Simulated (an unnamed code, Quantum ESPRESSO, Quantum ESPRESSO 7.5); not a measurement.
# Band offsets of the ZnS/Si(110) superlattice, 5 + 5 layers, a = 5.351 Å

Aim: valence and conduction offsets of the ZnS/Si(110) superlattice, 5 + 5 layers, a = 5.351 Å from the line-up of mean potentials.

Main program and level: Quantum ESPRESSO 7.5; plane-wave DFT, LDA, GBRV ultrasoft pseudopotentials (cross-check by the unnamed code with PAW datasets).

The experiments to compare with:

For ZnS/Si (heterojunction), “InterMat: Accelerating Band Offset Prediction in Semiconductor Interfaces with DFT and Deep Learning” (2024, arxiv:2401.02021) quotes earlier work: valence-band offset (size of the offset at ZnS/Si) 1.52 eV.

### 1. Set-up

The cell holds 20 atoms: 5 Zn, 5 S and 10 Si. Cell: a = 5.351 Å, b = 3.784 Å, c = 18.919 Å, α = 90.0°, β = 90.0°, γ = 90.0°. Regions: ZnS, 10 atoms (5 Zn and 5 S); Si, 10 atoms (10 Si). The structure's axis is c.

### 2. The superlattice in the unnamed code, atoms held

The atoms stay on the ideal cubic sites, so that each half of the superlattice is the very crystal whose bulk edges are computed below.

File input.yaml:

```yaml
crystal:
  lattice:
    - [5.351, 0.0, 0.0]
    - [0.0, 3.7837283861, 0.0]
    - [0.0, 0.0, 18.9186419306]
  atoms:
    - { symbol: Zn, position: [0.0, 0.0, 0.0] }
    - { symbol: S, position: [0.25, 0.5, 0.0] }
    - { symbol: Zn, position: [0.5, 0.5, 0.1] }
    - { symbol: S, position: [0.75, 0.0, 0.1] }
    - { symbol: Zn, position: [0.0, 0.0, 0.2] }
    - { symbol: S, position: [0.25, 0.5, 0.2] }
    - { symbol: Zn, position: [0.5, 0.5, 0.3] }
    - { symbol: S, position: [0.75, 0.0, 0.3] }
    - { symbol: Zn, position: [0.0, 0.0, 0.4] }
    - { symbol: S, position: [0.25, 0.5, 0.4] }
    - { symbol: Si, position: [0.5, 0.5, 0.5] }
    - { symbol: Si, position: [0.75, 0.0, 0.5] }
    - { symbol: Si, position: [0.0, 0.0, 0.6] }
    - { symbol: Si, position: [0.25, 0.5, 0.6] }
    - { symbol: Si, position: [0.5, 0.5, 0.7] }
    - { symbol: Si, position: [0.75, 0.0, 0.7] }
    - { symbol: Si, position: [0.0, 0.0, 0.8] }
    - { symbol: Si, position: [0.25, 0.5, 0.8] }
    - { symbol: Si, position: [0.5, 0.5, 0.9] }
    - { symbol: Si, position: [0.75, 0.0, 0.9] }
kpoints:
  mp_grid: { grid: [6, 8, 1] }
hamiltonian:
  xc: lda
scf:
  occupations: { method: fermi_dirac, width: 0.02 }
  convergence: { dr2_threshold: 1.0e-08 }
output:
  eigenvalues: true
  write_potential: true
  write_density: true
  volumetric_format: npy
checkpoint:
  write: relax.run
  compress: false
  write_wavefunctions: false
```

Run with:

```bash
> dft run input.yaml --threads 4 --pin off --max-ram 8192MiB --backend cpu --events-out ev --progress --plain --runs-dir out
```

Numbers of over 12 decimals in the logs are rounded to 6 here.

Output:

```text
Engine: dft, x86_64-unknown-linux-gnu
Pseudopotentials: kind: paw
Pseudopotential: Zn, paw, valence charge 12, recommended cutoff 420 eV (normal), Zn.paw
Pseudopotential: S, paw, valence charge 6, recommended cutoff 420 eV (normal), S.paw
Pseudopotential: Si, paw, valence charge 4, recommended cutoff 420 eV (normal), Si.paw
Functional definition: SPW92
  exchange = slater_x
  correlation = pw_c
Crystal: 20 atoms, lattice volume = 383.041 Å³
Basis set: ecut = 420 eV, 7471 PW (Γ)
Bands: 85, of which v1, the nominal top of the filled ones, is band 65 counted from 1 (64 counted from 0)
Symmetry: 4 space group operations
Space group: Pmm2 (ITA 25), of the structure as read, at distance tolerance 7.3e-5 Å
k-points: 20 of 48 (time reversal used)
Non-local potential: Zn, projectors of the file, l = 0: 2, l = 1: 2, l = 2: 3, l = 3: 1
Non-local potential: S, projectors of the file, l = 0: 2, l = 1: 2, l = 2: 2
Non-local potential: Si, projectors of the file, l = 0: 2, l = 1: 2, l = 2: 2
PAW form: soft (Blöchl's): semilocal exchange-correlation on the pseudo side does not see the compensation charge
PAW frozen core: Zn, regenerated for the run's functional, and the local potential with it (the file was generated under x = pbe(κ = 0.804, μ = 0.219515), c = pbe(β = 0.066725))
PAW frozen core: S, regenerated for the run's functional, and the local potential with it (the file was generated under x = pbe(κ = 0.804, μ = 0.219515), c = pbe(β = 0.066725))
PAW frozen core: Si, regenerated for the run's functional, and the local potential with it (the file was generated under x = pbe(κ = 0.804, μ = 0.219515), c = pbe(β = 0.066725))
PAW one-centre angular grid: Zn, 590 points (default); XC on 64 Gauss nodes
PAW one-centre angular grid: S, 110 points (default); XC on 64 Gauss nodes
PAW one-centre angular grid: Si, 110 points (default); XC on 64 Gauss nodes
Initial density: superposition of atomic densities (neutral atoms: chi_scale 0, normalization atom), corrected by the library's trained network
Initial wavefunctions: pseudopotential atomic-orbital guess
Functional: x = slater, c = lda
SCF iter   1: F=—  HF=-26672.245195 eV  |F-HF|=—  |Δ(HF+E_count)|=         —  Δρ=5.69e-3  dr2=2.42e-1  ethr=1.77e-3  ⟨swp⟩=7.0  Hψ=7838  notcnv=0  defer=100
preconditioner: auto → Resta (q_TF=auto, 2.279 Å⁻¹)  ε∞=6.1  [insulator: Δε(μ)=0.719 eV  Ē_g=9.613 eV  σ=0.020 eV  W_gap=1.00  n_scr=80 (ndim 8)  ℏωp=21.6 eV  f_vac=0.000  D(μ)=0.00/eV (n_scr^D=0)  ε∞_Penn≈6.1]
SCF iter   2: F=—  HF=-26672.208317 eV  |F-HF|=—  |Δ(HF+E_count)|=   3.69e-2  Δρ=2.67e-3  dr2=3.50e-2  ethr=1.86e-4  ⟨swp⟩=1.9  Hψ=2083  notcnv=0  defer=256
SCF iter   3: F=—  HF=-26672.201626 eV  |F-HF|=—  |Δ(HF+E_count)|=   6.69e-3  Δρ=1.77e-3  dr2=6.62e-3  ethr=2.70e-5  ⟨swp⟩=2.1  Hψ=2645  notcnv=0  defer=277
SCF iter   4: F=—  HF=-26672.198803 eV  |F-HF|=—  |Δ(HF+E_count)|=   2.82e-3  Δρ=4.69e-4  dr2=8.04e-4  ethr=5.09e-6  ⟨swp⟩=2.0  Hψ=2633  notcnv=0  defer=277
SCF iter   5: F=—  HF=-26672.198552 eV  |F-HF|=—  |Δ(HF+E_count)|=   2.51e-4  Δρ=1.33e-4  dr2=6.67e-5  ethr=6.19e-7  ⟨swp⟩=2.0  Hψ=2521  notcnv=0  defer=277
SCF iter   6: F=—  HF=-26672.198562 eV  |F-HF|=—  |Δ(HF+E_count)|=   1.01e-5  Δρ=7.16e-5  dr2=1.41e-5  ethr=5.13e-8  ⟨swp⟩=2.0  Hψ=2526  notcnv=0  defer=277
SCF iter   7: F=—  HF=-26672.198556 eV  |F-HF|=—  |Δ(HF+E_count)|=   5.86e-6  Δρ=2.68e-5  dr2=2.41e-6  ethr=1.08e-8  ⟨swp⟩=2.0  Hψ=2541  notcnv=0  defer=277
SCF iter   8: F=—  HF=-26672.198361 eV  |F-HF|=—  |Δ(HF+E_count)|=   1.95e-4  Δρ=6.26e-6  dr2=1.57e-7  ethr=1.86e-9  ⟨swp⟩=2.0  Hψ=2441  notcnv=0  defer=277
SCF iter   9: F=-26672.198361 eV  HF=-26672.198361 eV  |F-HF|=2.81e-9  |Δ(HF+E_count)|=   2.76e-8  Δρ=1.40e-6  dr2=7.46e-9  ethr=7.69e-12  ⟨swp⟩=10.8  Hψ=8660  notcnv=0
SCF 1 converged in 9 iterations: F = -26672.198361 eV  dr2 = 7.46e-9
  greatest PAW one-centre occupation: 0.983 electrons in one spin orbital (limit 2), on the Zn atom at site 2 (counted from 0), in its partial waves of l = 2
SCF converged after 9 iterations
Free energy (F): -26672.198361 eV
Harris-Foulkes:  -26672.198361 eV  (|F-HF|=2.81e-9)
Internal energy: -26672.198361 eV  (E = F + TS)
E sigma→0 (E₀):  -26672.198361 eV
Fermi energy:    7.147620 eV
--- Per-component energies (eV) ---
  E_band       = 54.899938
  E_kinetic    = 1609.009740
  E_local      = -19622.314991  (includes V_loc(G=0)·N_el)
  E_nonlocal   = 3498.985497
  E_hartree    = 8896.360341
  E_xc         = -1712.703659
  E_vxc        = -1184.830773  (∫ρ·V_xc dr)
  E_paw        = -16482.558176  (= ΣΔE_a)
  E_vpaw       = -2038.669973  (= ΣTr[D̂ρ^β])
  E_aug_tail   = -0.001767  (compensation charges beyond the density's cutoff)
  E_ewald      = -2868.370347
  E_core_change = 9.395002  (= ΣΔE_core)
  E_smearing   = -0.000000  (= −TS)
  E_closure    = 0.000000  (closes the sum)
  Σ components = -26672.198361   (vs F -26672.198361, Δ=0.00e0)
--- Band table (eV; the first three rows and the last of 20) ---
  k-point 0: bands = [... 61 lower, 6.4282, 6.6643, 6.7345, 6.7683, 7.5542, 7.7692, 8.1268, 8.3641, ... 16 higher]
  k-point 1: bands = [... 61 lower, 5.6445, 5.7597, 6.3561, 6.7253, 7.8571, 8.6201, 8.7806, 9.0299, ... 16 higher]
  k-point 2: bands = [... 61 lower, 4.9196, 4.9835, 5.6763, 6.5183, 7.9468, 8.2037, 8.4692, 8.9480, ... 16 higher]
  k-point 19: bands = [... 61 lower, 4.9163, 5.2228, 5.7047, 6.1513, 7.8564, 8.8818, 8.9688, 9.6033, ... 16 higher]
```

Run time: 32 s. Hardware: 4 threads of Intel Xeon at 2.50GHz (Skylake/Cascade Lake), shared host; peak memory 1.2 GiB; 2 min of CPU time.

Read from the output:

- free energy: -26672.1984 eV
- Fermi energy: 7.148 eV
- gap by band count: 0.7555 eV
- symmetry operations: 4

### 3. SCF with pw.x of bulk ZnS

Each bulk is run alone at the common lattice constant, to place its band edges against its own mean potential.

Level of this step: plane-wave DFT, LDA, GBRV ultrasoft pseudopotentials (Quantum ESPRESSO 7.5).

System of this step: ZnS, zinc blende at a = 5.351 Å. The structure is cubic, space group F-43m (No. 216). The conventional cell has a = 5.351 Å, b = 5.351 Å, c = 5.351 Å, α = 90.00°, β = 90.00°, γ = 90.00°. Zn has 4 S at 2.32 Å nearest. Nearest to S lie 4 Zn at 2.32 Å. Farther neighbours and most contacts between anions are not listed.

File a.in:

```
&control
  prefix = 'a'
  outdir = './out'
  pseudo_dir = './pseudo'
  calculation = 'scf'
  tprnfor = .true.
/
&system
  ibrav = 0
  nat = 4
  ntyp = 2
  ecutwfc = 40
  ecutrho = 200
  occupations = 'smearing'
  smearing = 'fd'
  degauss = 0.002
/
&electrons
  conv_thr = 1e-07
  mixing_beta = 0.5
  electron_maxstep = 120
/
ATOMIC_SPECIES
  Zn  65.3800  zn_lda_v1.uspp.F.UPF
  S   32.0600  s_lda_v1.4.uspp.F.UPF
CELL_PARAMETERS angstrom
  5.35100000000000 0.00000000000000 0.00000000000000
  0.00000000000000 3.78372838612922 0.00000000000000
  0.00000000000000 0.00000000000000 3.78372838612922
ATOMIC_POSITIONS crystal
  Zn  0.000000000000 0.000000000000 0.000000000000
  S   0.250000000000 0.500000000000 0.000000000000
  Zn  0.500000000000 0.500000000000 0.500000000000
  S   0.750000000000 0.000000000000 0.500000000000
K_POINTS automatic
  6 8 8 0 0 0
```

Run with:

```bash
> OMP_NUM_THREADS=1 mpirun -n 4 pw.x -nk 4 -in a.in > a.out
```

Output:

```text
Program PWSCF v.7.5 starts
[citation notice left out]

     Parallel version (MPI & OpenMP), running on       4 processor cores
     Number of MPI processes:                 4
     Threads/MPI process:                     1

     MPI processes distributed on     1 nodes
[...]
Current dimensions of program PWSCF are:
     Max number of different atomic species (ntypx) = 10
     Max number of k-points (npk) =  40000
     Max angular momentum in pseudopotentials (lmaxx) =  4
     Found identity + ( -0.5000 -0.5000 -0.5000) symmetry
     This is a supercell, fractional translations are disabled
     Message from routine setup:
     using ibrav=0 with symmetry is DISCOURAGED, use correct ibrav instead

     K-points division:     npool     =       4
     Subspace diagonalization in iterative solution of the eigenvalue problem:
     a serial algorithm will be used

     G-vector sticks info
     --------------------
     sticks:   dense  smooth     PW     G-vecs:    dense   smooth      PW
     Sum        1153     921    277                24729    17705    2983

     Using Slab Decomposition

     bravais-lattice index     =            0
     lattice parameter (alat)  =      10.1119  a.u.
     unit-cell volume          =     516.9773 (a.u.)^3
     number of atoms/cell      =            4
     number of atomic types    =            2
     number of electrons       =        52.00
     number of Kohn-Sham states=           31
     kinetic-energy cutoff     =      40.0000  Ry
     charge density cutoff     =     200.0000  Ry
     scf convergence threshold =      1.0E-07
     mixing beta               =       0.5000
     number of iterations used =            8  plain     mixing
     Exchange-correlation=  SLA  PZ   NOGX NOGC
                           (   1   1   0   0   0   0   0)

     celldm(1)=  10.111924  celldm(2)=   0.000000  celldm(3)=   0.000000
     celldm(4)=   0.000000  celldm(5)=   0.000000  celldm(6)=   0.000000

     crystal axes: (cart. coord. in units of alat)
               a(1) = (   1.000000   0.000000   0.000000 )
               a(2) = (   0.000000   0.707107   0.000000 )
               a(3) = (   0.000000   0.000000   0.707107 )

     reciprocal axes: (cart. coord. in units 2 pi/alat)
               b(1) = (  1.000000  0.000000  0.000000 )
               b(2) = (  0.000000  1.414214  0.000000 )
               b(3) = (  0.000000  0.000000  1.414214 )

     PseudoPot. # 1 for Zn read from file:
     ./pseudo/zn_lda_v1.uspp.F.UPF
     Pseudo is Ultrasoft, Zval = 20.0
     Generated by new atomic code, or converted to UPF format
     Using radial grid of  943 points,  6 beta functions with:
                l(1) =   0
                l(2) =   0
                l(3) =   1
                l(4) =   1
                l(5) =   2
                l(6) =   2
     Q(r) pseudized with  8 coefficients,  rinner =    1.100   1.100   1.100
                                                       1.100   1.100

     PseudoPot. # 2 for S  read from file:
     ./pseudo/s_lda_v1.4.uspp.F.UPF
     Pseudo is Ultrasoft + core correction, Zval =  6.0
     Generated by new atomic code, or converted to UPF format
     Using radial grid of  907 points,  6 beta functions with:
                l(1) =   0
                l(2) =   0
                l(3) =   1
                l(4) =   1
                l(5) =   2
                l(6) =   2
     Q(r) pseudized with  8 coefficients,  rinner =    1.300   1.300   1.300
                                                       1.300   1.300

     atomic species   valence    mass     pseudopotential
     Zn               20.00    65.38000     Zn( 1.00)
     S                 6.00    32.06000     S ( 1.00)

      8 Sym. Ops. (no inversion) found

   Cartesian axes

     site n.     atom                  positions (alat units)
         1        Zn     tau(   1) = (   0.0000000   0.0000000   0.0000000  )
         2        S      tau(   2) = (   0.2500000   0.3535534   0.0000000  )
         3        Zn     tau(   3) = (   0.5000000   0.3535534   0.3535534  )
         4        S      tau(   4) = (   0.7500000   0.0000000   0.3535534  )

     number of k points=    60  Fermi-Dirac smearing, width (Ry)=  0.0020
                       cart. coord. in units 2pi/alat
        k(    1) = (   0.0000000   0.0000000   0.0000000), wk =   0.0052083
        k(    2) = (   0.0000000   0.0000000   0.1767767), wk =   0.0208333
        k(    3) = (   0.0000000   0.0000000   0.3535534), wk =   0.0208333
        k(    4) = (   0.0000000   0.0000000   0.5303301), wk =   0.0208333
        k(    5) = (   0.0000000   0.0000000  -0.7071068), wk =   0.0104167
        k(    6) = (   0.0000000   0.1767767   0.1767767), wk =   0.0208333
        k(    7) = (   0.0000000   0.1767767   0.3535534), wk =   0.0416667
        k(    8) = (   0.0000000   0.1767767   0.5303301), wk =   0.0416667
        k(    9) = (   0.0000000   0.1767767  -0.7071068), wk =   0.0208333
        k(   10) = (   0.0000000   0.3535534   0.3535534), wk =   0.0208333
[...]
k(   60) = (  -0.5000000  -0.7071068  -0.7071068), wk =   0.0052083

     Dense  grid:    24729 G-vectors     FFT dimensions: (  45,  36,  36)

     Smooth grid:    17705 G-vectors     FFT dimensions: (  45,  30,  30)

     Initial potential from superposition of free atoms

     starting charge      51.9997, renormalised to      52.0000
     Starting wfcs are   34 randomized atomic wfcs

     Self-consistent Calculation

     iteration #  1     ecut=    40.00 Ry     beta= 0.50
     Davidson diagonalization with overlap
     ethr =  1.00E-02,  avg # of iterations =  4.8

     Threshold (ethr) on eigenvalues was too large:
     Diagonalizing with lowered threshold

     Davidson diagonalization with overlap
     ethr =  3.70E-04,  avg # of iterations =  2.4

     total energy              =    -970.84155738 Ry
     estimated scf accuracy    <       0.19587532 Ry

     iteration #  2     ecut=    40.00 Ry     beta= 0.50
[...]
total energy              =    -970.89122346 Ry
     estimated scf accuracy    <       0.05044383 Ry

     iteration #  3     ecut=    40.00 Ry     beta= 0.50
[...]
total energy              =    -970.90039298 Ry
     estimated scf accuracy    <       0.00299765 Ry

     iteration #  4     ecut=    40.00 Ry     beta= 0.50
[...]
total energy              =    -970.90049038 Ry
     estimated scf accuracy    <       0.00048394 Ry

     iteration #  5     ecut=    40.00 Ry     beta= 0.50
[...]
total energy              =    -970.90052551 Ry
     estimated scf accuracy    <       0.00000247 Ry

     iteration #  6     ecut=    40.00 Ry     beta= 0.50
[...]
total energy              =    -970.90053325 Ry
     estimated scf accuracy    <       0.00000160 Ry

     iteration #  7     ecut=    40.00 Ry     beta= 0.50
[...]
total energy              =    -970.90053375 Ry
     estimated scf accuracy    <       0.00000016 Ry

     iteration #  8     ecut=    40.00 Ry     beta= 0.50
[...]
End of self-consistent calculation

          k = 0.0000 0.0000 0.0000 (  2173 PWs)   bands (ev):

  -117.3271-117.3267 -71.9598 -71.9598 -71.9598 -71.9595 -71.9594 -71.9594
    -6.4504  -5.0981   0.2427   0.2937   0.2937   0.2937   0.6539   0.6539
     0.8148   0.8148   0.8960   1.0447   2.1068   4.5311   4.5311   6.8934
     6.8934   6.8934   8.8734  10.0141  10.7669  13.0854  13.0854

          k = 0.0000 0.0000 0.1768 (  2227 PWs)   bands (ev):

  -117.3271-117.3267 -71.9598 -71.9598 -71.9598 -71.9595 -71.9595 -71.9594
    -6.3655  -5.0983   0.2882   0.2892   0.3069   0.3134   0.6369   0.6556
     0.8092   0.8172   0.8827   1.1046   2.0930   4.1219   4.6475   6.0807
     6.6459   6.8435   9.5625  10.3480  11.3151  12.9101  13.2088

          k = 0.0000 0.0000 0.3536 (  2228 PWs)   bands (ev):

  -117.3271-117.3267 -71.9598 -71.9598 -71.9598 -71.9595 -71.9595 -71.9594
    -6.1297  -5.1239   0.2947   0.3434   0.3605   0.3679   0.5901   0.7013
     0.7974   0.8272   0.8520   1.1921   2.0316   3.5706   4.8023   4.9698
     5.9665   6.6775  10.5262  10.7869  12.7546  12.7961  13.5481

          k = 0.0000 0.0000 0.5303 (  2208 PWs)   bands (ev):

  -117.3271-117.3267 -71.9598 -71.9598 -71.9598 -71.9595 -71.9595 -71.9594
    -5.8004  -5.2342   0.3628   0.3965   0.4076   0.4091   0.5264   0.7550
     0.7904   0.8200   0.8494   1.0216   2.1744   3.6225   3.6513   5.0636
     5.4283   6.3684  11.2914  11.2948  13.1495  13.4780  13.7564

          k = 0.0000 0.0000-0.7071 (  2234 PWs)   bands (ev):

  -117.3271-117.3267 -71.9598 -71.9598 -71.9598 -71.9595 -71.9595 -71.9594
    -5.4706  -5.4706   0.4187   0.4189   0.4591   0.4593   0.5690   0.5691
     0.7974   0.7976   0.8797   0.8800   2.7536   2.7536   4.2039   4.2039
     5.9281   5.9282  11.6227  11.6228  13.4010  13.4011  14.0130

          k = 0.0000 0.1768 0.1768 (  2222 PWs)   bands (ev):

  -117.3271-117.3267 -71.9598 -71.9598 -71.9598 -71.9595 -71.9595 -71.9594
    -6.2825  -5.0948   0.2698   0.3298   0.3345   0.3345   0.6150   0.6718
     0.7965   0.8267   0.8650   1.1495   2.0886   4.2220   4.2547   5.7651
     6.4513   6.4513  10.1109  10.9296  11.6013  12.3484  13.7432

[...]
the Fermi energy is     7.4621 ev

!    total energy              =    -970.90053372 Ry
     estimated scf accuracy    <       0.00000005 Ry
     smearing contrib. (-TS)   =      -0.00000000 Ry
     internal energy E=F+TS    =    -970.90053372 Ry

     The total energy is F=E-TS. E is the sum of the following terms:
     one-electron contribution =    -902.08066045 Ry
     hartree contribution      =     464.62049163 Ry
     xc contribution           =     -99.99873887 Ry
     ewald contribution        =    -433.44162603 Ry

     convergence has been achieved in   8 iterations

     Forces acting on atoms (cartesian axes, Ry/au):

     atom    1 type  1   force =     0.00000000    0.00000000    0.00000000
     atom    2 type  2   force =     0.00000278    0.00000000    0.00000000
     atom    3 type  1   force =     0.00000000    0.00000000    0.00000000
     atom    4 type  2   force =    -0.00000278    0.00000000    0.00000000

     Total force =     0.000004     Total SCF correction =     0.000051
     SCF correction compared to forces is large: reduce conv_thr to get better values

[...]
=------------------------------------------------------------------------------=
   JOB DONE.
=------------------------------------------------------------------------------=
```

Hardware: 4 MPI ranks.

Numbers from this step:

| Quantity | Value |
| --- | --- |
| free energy | -13209.7747 eV |
| Fermi energy | 7.462 eV |

The run needed 8 iterations to bring the estimated error under 1e-07 Ry.

(Continued in part 2 of 7.)

[Logs are printed without paths, hosts, clocks, repeated set-up lines and the standing remarks that a program may print on its own settings, such as how far it seeks lower states.]

[Hosts, paths, dates, database ids (printed as entryN), source tags and the programs' standing remarks are cut or masked in the printed files.]

[Maps of the electrostatic potential energy from the unnamed code leave out the sawtooth potential of an applied field or a dipole correction, so their vacuum need not be flat; planar profiles and work functions include it.]
